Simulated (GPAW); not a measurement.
# Monolayer T-NbTe2: surface electronic structure, part 4 of 5

How far below the vacuum do the levels of monolayer T-NbTe2 lie, and where along the normal do they sit? The plain 1×1 cell leaves out the charge-density wave that the real sheet forms. Spin–orbit coupling is left out of the bands unless a step names it.

GPAW 26.7.0; DFT, PBEsol, PAW datasets of GPAW, plane waves, scalar-relativistic (the session's first sound run).

So far, work function, upper face (eV): step 3 (relaxing the atoms) 4.73.

## (4) Bands by layer (continued)

Peaks of A(k,E) at the labelled points: for each region the eleven nearest the zero at most, each over 6 % of that point's highest, and the highest may be left out; weight and spread sum the levels within three half widths or 0.3 eV, so near peaks share levels. Peaks of the spectral function, the first 40 of 53 rows:

```
point  weight on  E (eV)  A (1/eV)  weight near the peak  rms spread of levels (eV)
    K      total   -4.08     7.783                     3                      0.056
    K      total    -2.8     3.793                     1                          0
    K      total   -2.48     6.668                     2                          0
    K      total    1.14     8.986                     3                      0.026
    K      total     3.1     6.391                     2                          0
    K        top   -4.08     2.092                 0.822                      0.057
    K        top    -2.8     1.364                 0.379                          0
    K        top   -2.48     1.764                 0.519                          0
    K        top    1.16     1.146                 0.366                      0.015
    K        top     3.1     1.207                 0.378                          0
    K     middle   -4.06     0.886                 0.298                       0.04
    K     middle   -2.48     1.672                 0.524                          0
    K     middle    1.14     4.345                 1.463                      0.027
    K     middle     3.1     2.189                 0.684                          0
    Γ      total   -4.74     3.197                     1                          0
    Γ      total   -2.18      6.55                     2                          0
    Γ      total    -1.8     3.607                     1                          0
    Γ      total    0.04     9.573                     3                      0.009
    Γ      total    0.98     6.475                     2                          0
    Γ        top   -4.74     0.761                 0.238                          0
    Γ        top   -2.18     1.021                 0.301                          0
    Γ        top    -1.8      1.09                 0.323                          0
    Γ        top    0.04     1.123                 0.346                      0.009
    Γ        top    0.98     2.494                  0.78                          0
    Γ     middle   -4.74     1.231                 0.385                          0
    Γ     middle   -2.18     2.837                 0.888                          0
    Γ     middle    -1.8     0.512                 0.102                          0
    Γ     middle    0.04     4.177                 1.316                      0.007
    Γ     middle    0.98     0.271                 0.069                          0
    M      total   -5.28     3.222                     1                          0
    M      total   -4.12     3.244                     1                          0
    M      total   -3.08     3.332                     1                          0
    M      total   -2.44     3.396                     1                          0
    M      total    -1.9     3.379                     1                          0
    M      total    -0.8     4.416                     2                      0.071
    M      total    -0.7     4.406                     2                      0.071
    M      total     1.4     3.321                     1                          0
    M      total    1.92     3.304                     1                          0
    M        top   -5.28     0.992                 0.308                          0
    M        top   -4.12     1.226                 0.381                          0
```

From the Fermi level. Planar mean, electrostatic potential against z:

z (Å), planar mean, electrostatic potential (eV) and a bar from the least value:
```
        0        4.7 ##############################
        1        4.7 ##############################
        2        4.7 ##############################
        3        4.7 ##############################
        4        4.7 ##############################
        5        4.7 ##############################
        6        3.9 #############################
        7       -6.9 ##############
        8       -9.6 ###########
        9      -12.0 #######
       10       -5.4 ################
       11      -17.5 
       12        0.0 ########################
       13        4.4 ##############################
       14        4.7 ##############################
       15        4.7 ##############################
       16        4.7 ##############################
       17        4.7 ##############################
       18        4.7 ##############################
```

The DOS has structure finer than the step of the table below, so its rows give means over 0.5 eV, whole bins alone (the curve runs from -13.6 to 4.1 eV). Peaks (eV: height): -10.70: 4.31, -4.00: 5.49, -2.50: 4.12, -1.50: 3.42, -0.10: 3.15, 1.20: 4.84, 3.70: 4.38.

Table of DOS by E, zero at the Fermi level; means over each step:

```csv
E (eV),DOS (states/eV/cell)
-13.0,0
-12.5,0.102
-12.0,0.619
-11.5,1.28
-11.0,3.24
-10.5,2.73
-10.0,0.0282
-9.5,0
-9.0,0
-8.5,0
-8.0,0
-7.5,0
-7.0,0
-6.5,0
-6.0,0
-5.5,0.104
-5.0,0.872
-4.5,1.68
-4.0,3.73
-3.5,2.05
-3.0,3.26
-2.5,3.77
-2.0,3.46
-1.5,2.71
-1.0,1.57
-0.5,1.43
0.0,2.18
0.5,0.996
1.0,2.97
1.5,4.10
2.0,1.25
2.5,1.91
3.0,1.80
3.5,3.14
```

Electrostatic potential energy averaged over the atom's compensation charge by atom:

```
atom  electrostatic potential energy averaged over the atom's compensation charge (eV)
 Te1                                                                              -133
 Nb2                                                                               -97
 Te3                                                                              -133
```

States with weight above 0.08 nearest the zero at K of the zone, within the window kept, -5.3 to 3.2 eV (levels that the program groups as degenerate share a row):

| E (eV) | weight, total | weight, top | weight, middle |
| --- | --- | --- | --- |
| -4.18 | 1.00 | 0.30 | 0.04 |
| -4.06 | 2.00 | 0.52 | 0.26 |
| -2.80 | 1.00 | 0.38 | 0.01 |
| -2.47 | 2.00 | 0.52 | 0.52 |
| 1.10 | 1.00 | 0.03 | 0.59 |
| 1.16 | 2.00 | 0.34 | 0.88 |
| 3.10 | 2.00 | 0.38 | 0.68 |

States with weight above 0.08 nearest the zero at Γ of the zone, within the window kept, -5.3 to 3.2 eV (levels that the program groups as degenerate share a row):

```
E (eV)  weight, total  weight, top  weight, middle
 -4.75           1.00         0.24            0.39
 -2.19           2.00         0.30            0.89
 -1.79           1.00         0.32            0.10
  0.03           1.00         0.22            0.23
  0.04           2.00         0.12            1.09
  0.97           2.00         0.78            0.07
```

States with weight above 0.08 nearest the zero at M of the zone, within the window kept, -5.3 to 3.2 eV (levels that the program groups as degenerate share a row):

| E (eV) | weight, total | weight, top | weight, middle |
| --- | --- | --- | --- |
| -5.28 | 1.00 | 0.31 | 0.14 |
| -4.11 | 1.00 | 0.38 | 0.07 |
| -3.08 | 1.00 | 0.24 | 0.35 |
| -2.43 | 1.00 | 0.24 | 0.21 |
| -1.90 | 1.00 | 0.30 | 0.21 |
| -0.82 | 1.00 | 0.19 | 0.33 |
| -0.68 | 1.00 | 0.36 | 0.07 |
| 1.39 | 1.00 | 0.01 | 0.84 |
| 1.91 | 1.00 | 0.08 | 0.61 |

The largest force component on a free atom is 0.002 eV/Å, so the atoms are at rest for these settings too.

## (5) With LDA

This step: DFT, LDA, PAW datasets of GPAW, plane waves, scalar-relativistic (GPAW 26.7.0).

The run is repeated with LDA on the same cell, to see how much the levels hang on the functional.

run.py reads:

```python
import json
import numpy as np
from ase import Atoms
from ase.parallel import paropen
from gpaw import GPAW, PW, FermiDirac, Mixer, MixerDif, setup_paths

atoms = Atoms(['Te', 'Nb', 'Te'],
              cell=[[3.720464, 0.0, 0.0], [-1.860232, 3.222016, 0.0], [0.0, 0.0, 18.636577]],
              scaled_positions=[[0.333333, 0.666667, 0.596051], [-0.0, -0.0, 0.5], [0.666667, 0.333333, 0.403949]],
              pbc=(True, True, True))
params = dict(mode=PW(420),
              xc='LDA',
              kpts={'size': (12, 12, 1), 'gamma': True},
              occupations=FermiDirac(0.05),
              nbands=-8,
              maxiter=200,
              txt='gs.txt',
              mixer=Mixer(0.05, 8, 80))
atoms.calc = calc = GPAW(**params)
atoms.get_potential_energy()
ef = calc.get_fermi_level()
nk, ns = len(calc.get_ibz_k_points()), calc.get_number_of_spins()
out = dict(free=atoms.get_potential_energy(force_consistent=True), ef=ef, nel=calc.get_number_of_electrons(), cell=atoms.cell[:], frac=atoms.get_scaled_positions(wrap=False),
           eig=[[calc.get_eigenvalues(k, s) for k in range(nk)] for s in range(ns)], forces=atoms.get_forces(apply_constraint=False))
out['v'] = calc.get_electrostatic_potential().mean(axis=(0, 1))
kpts = [[0.333333, 0.333333, 0.0], [0.316667, 0.316667, 0.0], [0.3, 0.3, 0.0], [0.283333, 0.283333, 0.0], ..., [0.35, 0.3, 0.0]]  # list cut here
bands = calc.fixed_density(kpts=kpts, symmetry='off', txt='bands.txt', convergence={'bands': -2})
out['band_e'] = [[bands.get_eigenvalues(k, s) for k in range(len(kpts))] for s in range(ns)]
bands.write('bands.gpw', mode='all')
with paropen('out.json', 'w') as f:
    json.dump(out, f, default=lambda a: a.tolist())
```

Command:

```sh
> OMP_NUM_THREADS=1 mpirun -n 4 gpaw python run.py > run.log
```

Numbers of over 12 decimals in the logs are rounded to 6 here.

What it wrote:

```text
__  _  _
 | _ |_)|_||  |
 |__||  | ||/\| - 26.7.0

units:  Angstrom and eV
cores:  4
OpenMP: True

Versions:

Paths:

Git-hashes:

OMP_NUM_THREADS: 1

Environment variables:
  GPAW_CPUPY:          False
  GPAW_DEBUG:          False
  GPAW_MPI_BACKEND:    cgpaw
  GPAW_MPI_OPTIONS:    None
  GPAW_NO_C_EXTENSION: False
  GPAW_NO_GPU_MPI:     False
  GPAW_TRACE:          False
  GPAW_USE_GPUS:       False

Input parameters:
  mode=PW(ecut=420.0),
  kpts=MonkhorstPack(size=(12, 12, 1), gamma=True),
  maxiter=200,
  mixer=Pulay(name='pulay', nmaxold=8, beta=0.05, weight=80, sigma=0.015, g_ss=None),
  nbands=-8,
  occupations=Occupations(name='fermi-dirac', width=0.05, fixmagmom=False),
  xc=XC(name='LDA')

Diagonalizing LCAO Hamiltonian
Converting LCAO to pw mode

        Te

       Nb

            Te

Atoms  # Å, Bohr magnetons
|   | symbol |         x |        y |         z |    initial magnetic moments |
|---|--------|-----------|----------|-----------|-----------------------------|
| 0 |     Te | -0.000002 | 2.148012 | 11.108350 | ( 0.0000,  0.0000,  0.0000) |
| 1 |     Nb |  0.000000 | 0.000000 |  9.318288 | ( 0.0000,  0.0000,  0.0000) |
| 2 |     Te |  1.860234 | 1.074004 |  7.528227 | ( 0.0000,  0.0000,  0.0000) |

Unit cell  # Å
| periodic |         x |        y |         z |   lengths |     angles |
|----------|-----------|----------|-----------|-----------|------------|
|      yes |  3.720464 | 0.000000 |  0.000000 |  3.720464 |  90.000000 |
|      yes | -1.860232 | 3.222016 |  0.000000 |  3.720464 |  90.000000 |
|      yes |  0.000000 | 0.000000 | 18.636577 | 18.636577 | 120.000003 |

Number of symmetries: 2
Symmetry operations  # r_c * U_cc + t_c -> r_c
|   | kind |            matrix            |
|---|------|------------------------------|
| 0 |  E   |  1, 0, 0,  0, 1, 0,  0, 0, 1 |
| 1 |  i   | -1, 0, 0,  0,-1, 0,  0, 0,-1 |

BZ-sampling:
  Number of BZ points: 144
  Number of IBZ points: 74

  Monkhorst-Pack size: [12, 12, 1]
  Monkhorst-Pack shift: [0.041667, 0.041667, 0.0]

K-points  # in reciprocal-cell coordinates
|     |                                coordinates |     weight |
|-----|--------------------------------------------|------------|
|   0 | ( -0.00000000,  -0.00000000,   0.00000000) | 0.00694444 |
|   1 | ( -0.00000000,   0.08333333,   0.00000000) | 0.01388889 |
|   2 | ( -0.00000000,   0.16666667,   0.00000000) | 0.01388889 |
|   3 | ( -0.00000000,   0.25000000,   0.00000000) | 0.01388889 |
|   4 | ( -0.00000000,   0.33333333,   0.00000000) | 0.01388889 |
|   5 | ( -0.00000000,   0.41666667,   0.00000000) | 0.01388889 |
|   6 | ( -0.00000000,   0.50000000,   0.00000000) | 0.00694444 |
|   7 | (  0.08333333,  -0.41666667,   0.00000000) | 0.01388889 |
|   8 | (  0.08333333,  -0.33333333,   0.00000000) | 0.01388889 |
|   9 | (  0.08333333,  -0.25000000,   0.00000000) | 0.01388889 |
| ... |                                            |            |
|  73 | (  0.50000000,   0.50000000,   0.00000000) | 0.00694444 |

Plane wave coefficients: 4395
Cutoff: 420.0 eV

Spin-components: 1 (collinear spins)
Bands:           20
Projectors:      16
Spin-degeneracy: 2
Datatype:        complex128

  Storage: CPU
  Wave functions: 104_073_600 bytes (26_018_400 per core)
  Projectors: 119_684_640 bytes (29_921_160 per core)

Parallelization:
  kpt:    4
  domain: 1
  band:   1

Density:
  Valence electrons: 25.0
  Components: 1
  Grid points: [18 18 90]
  Charge: 0.0  # |e|

Potential:
  Grid points: [18 18 90]

species:
  Te:
    name:    Tellurium
    Z:       52.0
    valence: 6
    core:    46
    charge:  0.0  # [|e|]
    file:    Te.LDA.gz
    compensation charges:
      type: gauss
      rc: 0.36  # [Å]
      lmax: 2
    cutoffs:
      filter: 2.09  # [Å]
      core: 3.17  # [Å]
    projectors
    | kind |    occ | energy [eV] | rcut [Å] |
    |------|--------|-------------|----------|
    |   5s |  2.000 |     -15.337 |    1.180 |
    |   5p |  4.000 |      -6.113 |    1.196 |
    |    s |        |      11.875 |    1.180 |
    |    p |        |      21.098 |    1.196 |
    |    d |        |       0.000 |    1.238 |

    Using partial waves for Te as LCAO basis

  Nb:
    name:    Niobium
    Z:       41.0
    valence: 13
    core:    28
    charge:  0.0  # [|e|]
    file:    Nb.LDA.gz
    compensation charges:
      type: gauss
      rc: 0.40  # [Å]
      lmax: 2
    cutoffs:
      filter: 2.35  # [Å]
      core: 1.51  # [Å]
    projectors
    | kind |    occ | energy [eV] | rcut [Å] |
    |------|--------|-------------|----------|
    |   4s |  2.000 |     -58.430 |    1.323 |
    |   5s |  1.000 |      -4.193 |    1.323 |
    |   4p |  6.000 |     -34.616 |    1.323 |
    |   5p |  0.000 |      -1.221 |    1.323 |
    |   4d |  4.000 |      -3.208 |    1.244 |
    |    d |        |      24.003 |    1.244 |

    Using partial waves for Nb as LCAO basis

Reference energy: -473070.522345  # eV

eigensolver:
  PPCG
  Converge bands: occupied
  niter=2

density mixing:
  Pulay-Mixer
  Linear mixing parameters: 0.05
  Old densities: 8
  Fourier metric: weight=80, sigma=0.015

occupation numbers:
  Fermi-Dirac:
    width: 0.0500  # eV

poisson solver:
  ecut: 3360.0  # eV

xc functional:
  name: None

Initialization done in: 1.414 s

convergence criteria:
- Maximum [total energy] change in last 3 cyles: 0.0005 eV / valence electron
- Maximum integral of absolute [dens]ity change: 0.0001 electrons / valence electron
- Maximum integral of absolute [eigenst]ate change: 4e-08 eV^2 / valence electron
maximum number of iterations: 200

SCF iterations
|iter     |     time |      energy | eigst |  dens |
|---------|----------|-------------|-------|-------|
|iter:   1|       0s |  -21.185032 | +0.01 |       |
|iter:   2|       3s |  -20.893142 | -1.76 | -1.03 |
|iter:   3|       6s |  -20.425746 | -1.30 | -1.08 |
|iter:   4|       9s |  -20.391144 | -1.77 | -1.25 |
|iter:   5|      12s |  -20.227353 | -1.73 | -1.33 |
|iter:   6|      14s |  -20.283227 | -2.16 | -1.64 |
|iter:   7|      17s |  -20.211472 | -2.18 | -1.59 |
|iter:   8|      20s |  -20.212882 | -4.00 | -2.44 |
|iter:   9|      23s |  -20.210791c| -3.89 | -2.31 |
|iter:  10|      26s |  -20.210732c| -5.36 | -3.02 |
|iter:  11|      29s |  -20.210665c| -5.56 | -3.13 |
|iter:  12|      32s |  -20.210650c| -6.27 | -3.68 |
|iter:  13|      34s |  -20.210654c| -7.37 | -4.07c|
|iter:  14|      37s |  -20.210649c| -7.51c| -4.18c|

Converged in 14 steps
SCF loop duration: 39.811 s (2.844 s/step)
Energy contributions relative to reference atoms: (reference = -473070.522345)

Energy contributions:
  Kinetic:          14.121458
  Coulomb:         -19.318180
  Zero:              0.149276
  External:          0.000000
  Xc:              -15.152641
  Entropy:          -0.021125
  Spinorbit:         0.000000
  ----------------------------
  Free energy:     -20.221212
  Extrapolated:    -20.210649

dipole moment: (-6.812518, -11.799626, -0.000535)  # |e|*Ang

Fermi level: -0.526
Eigenvalues  # (at kpt = [-0.000, -0.000, 0.000])
| band index |      eig [eV] | occ [0-2] |
|------------|---------------|-----------|
|          0 |       -55.745 |     2.000 |
|        ... |               |           |
|          2 |       -31.887 |     2.000 |
|          3 |       -31.846 |     2.000 |
|          4 |       -12.863 |     2.000 |
|          5 |       -11.995 |     2.000 |
|          6 |        -5.249 |     2.000 |
|          7 |        -2.715 |     2.000 |
|          8 |        -2.715 |     2.000 |
|          9 |        -2.322 |     2.000 |
|         10 |        -0.502 |     0.770 |
|         11 |        -0.481 |     0.580 |
|         12 |        -0.481 |     0.580 |
|         13 |         0.433 |     0.000 |
|         14 |         0.433 |     0.000 |
|         15 |         3.302 |     0.000 |
|         16 |         3.302 |     0.000 |
|         17 |         3.593 |     0.000 |
|        ... |               |           |
|         19 |         4.710 |     0.000 |

No gap
No difference between direct/indirect transitions

Forces  # eV/Ang
|        x |        y |        z |
|----------|----------|----------|
|  0.00001 | -0.00001 | -0.25679 |  # Te   0
|  0.00000 |  0.00000 |  0.00000 |  # Nb   1
| -0.00001 |  0.00001 |  0.25679 |  # Te   2

Force computation time: 0.186  # s
```

It took 64 s on 4 MPI ranks of Arm Neoverse V1, shared host; 4.3 min of CPU time.

Numbers from this step:

```yaml
free_energy: -20.22 eV
fermi_energy: -0.5257 eV
work_function_upper_face: 4.922 eV
work_function_lower_face: 4.922 eV
```

A(k,E), total over k along the path and E. Zero: Fermi level.

Values in eV⁻¹, 12 rows by 16 columns, each cell a mean:
```
1.3 0.9 0.8 1.2 1.5 0.6 0.1 0.2 1.0 1.1 0.7 0.1 0.1 0.7 1.1 1.3
0.6 1.2 1.4 1.2 0.6 0.3 0.1 0.2 0.9 1.3 1.8 1.9 1.8 2.0 1.9 0.6
2.6 2.1 1.8 1.2 1.6 1.9 2.2 2.2 1.3 1.0 0.4 0.3 0.3 0.3 0.8 2.6
0.1 0.1 0.5 1.1 1.2 2.2 3.2 2.8 1.5 1.1 0.3 0.2 0.3 1.0 0.6 0.1
0.0 0.0 0.3 1.1 1.7 1.7 0.2 0.6 2.1 2.1 2.1 2.0 2.0 0.4 0.1 0.0
0.3 1.1 1.2 2.2 2.1 1.6 2.7 2.1 1.7 1.3 1.8 1.3 1.2 1.8 1.3 0.5
3.1 2.7 2.6 0.9 0.9 1.1 0.5 0.9 0.9 1.0 0.6 1.7 1.8 2.1 2.8 2.9
2.2 1.5 2.0 2.6 1.1 0.1 0.0 0.1 0.4 2.0 2.3 1.1 0.8 1.0 1.4 2.2
1.1 1.2 0.5 0.1 0.7 1.0 1.0 1.0 1.0 0.2 0.7 0.9 0.4 0.4 1.1 1.1
0.0 0.0 0.0 0.0 0.0 0.0 0.0 0.0 0.0 0.0 0.0 0.3 0.9 0.9 0.1 0.0
0.0 0.0 0.0 0.0 0.0 0.0 0.0 0.0 0.0 0.0 0.0 0.0 0.0 0.0 0.0 0.0
0.0 0.0 0.0 0.0 0.0 0.0 0.0 0.0 0.0 0.0 0.0 0.0 0.0 0.0 0.0 0.0
```
Columns: k along the path (Å⁻¹) from 0 to 2.66; rows upwards: E (eV) from -7.7 to 3.07.

Peaks of A(k,E) at the labelled points: for each region the eleven nearest the zero at most, each over 6 % of that point's highest, and the highest may be left out; weight and spread sum the levels within three half widths or 0.3 eV, so near peaks share levels. Peaks of the spectral function, the first 40 of 55 rows:

```csv
point,weight on,E (eV),A (1/eV),weight near the peak,rms spread of levels (eV)
K,total,-4.14,8.087,3,0.059
K,total,-4.02,13.17,3,0.059
K,total,-2.78,6.671,1,0
K,total,-2.46,12.85,2,0
K,total,1.14,15.31,3,0.03
K,total,3.08,12.33,2,0
K,top,-4.14,2.36,0.824,0.06
K,top,-4.04,3.476,0.824,0.06
K,top,-2.78,2.489,0.379,0
K,top,-2.46,3.343,0.518,0
K,top,1.14,2.178,0.364,0.018
K,top,3.08,2.346,0.381,0
K,middle,-4.02,1.618,0.296,0.043
K,middle,-2.46,3.338,0.526,0
K,middle,1.14,7.141,1.467,0.031
K,middle,3.08,4.181,0.678,0
Γ,total,-4.72,6.348,1,0
Γ,total,-2.18,12.4,2,0
Γ,total,-1.8,6.553,1,0
Γ,total,0.04,18.41,3,0.01
Γ,total,0.96,12.79,2,0
Γ,top,-4.72,1.512,0.238,0
Γ,top,-2.18,1.891,0.302,0
Γ,top,-1.8,2.084,0.324,0
Γ,top,0.04,2.064,0.345,0.01
Γ,top,0.96,4.98,0.781,0
Γ,middle,-4.72,2.444,0.385,0
Γ,middle,-2.18,5.46,0.887,0
Γ,middle,-1.8,0.734,0.1,0
Γ,middle,0.04,8.201,1.32,0.008
M,total,-5.24,6.215,1,0
M,total,-4.08,6.403,1,0
M,total,-3.06,6.413,1,0
M,total,-2.42,6.279,1,0
M,total,-1.88,6.371,1,0
M,total,-0.8,7.029,2,0.066
M,total,-0.68,7.196,2,0.066
M,total,1.38,6.291,1,0
M,total,1.88,6.41,1,0
M,top,-5.24,1.915,0.308,0
```

From the Fermi level. Table of planar mean, electrostatic potential by z:

```
z (Å)  planar mean, electrostatic potential (eV)
    0                                       4.92
    1                                       4.92
    2                                       4.92
    3                                       4.92
    4                                       4.92
    5                                       4.87
    6                                       4.11
    7                                      -6.75
    8                                      -9.40
    9                                      -11.8
   10                                      -5.28
   11                                      -17.3
   12                                      0.204
   13                                       4.63
   14                                       4.90
   15                                       4.92
   16                                       4.92
   17                                       4.92
   18                                       4.92
```

Levels are drawn here with a half width of 0.05 eV, so heights of A(k,E) don't compare between steps with other widths.

Side by side:

```csv
quantity,this run,base run,difference
"work function, upper face (eV)",4.9216,4.7266,0.195
"work function, lower face (eV)",4.9216,4.7266,0.195
```

The two runs differ clearly in the work function, upper face: 4.92 eV against 4.73 eV.

[end of part 4 of 5]

[Logs are printed without paths, hosts, clocks, repeated set-up lines and the standing remarks that a program may print on its own settings, such as how far it seeks lower states.]

[Hosts, paths, dates, database ids (printed as entryN), source tags and the programs' standing remarks are cut or masked in the printed files.]

[Maps of the electrostatic potential energy from the unnamed code leave out the sawtooth potential of an applied field or a dipole correction, so their vacuum need not be flat; work functions include it.]
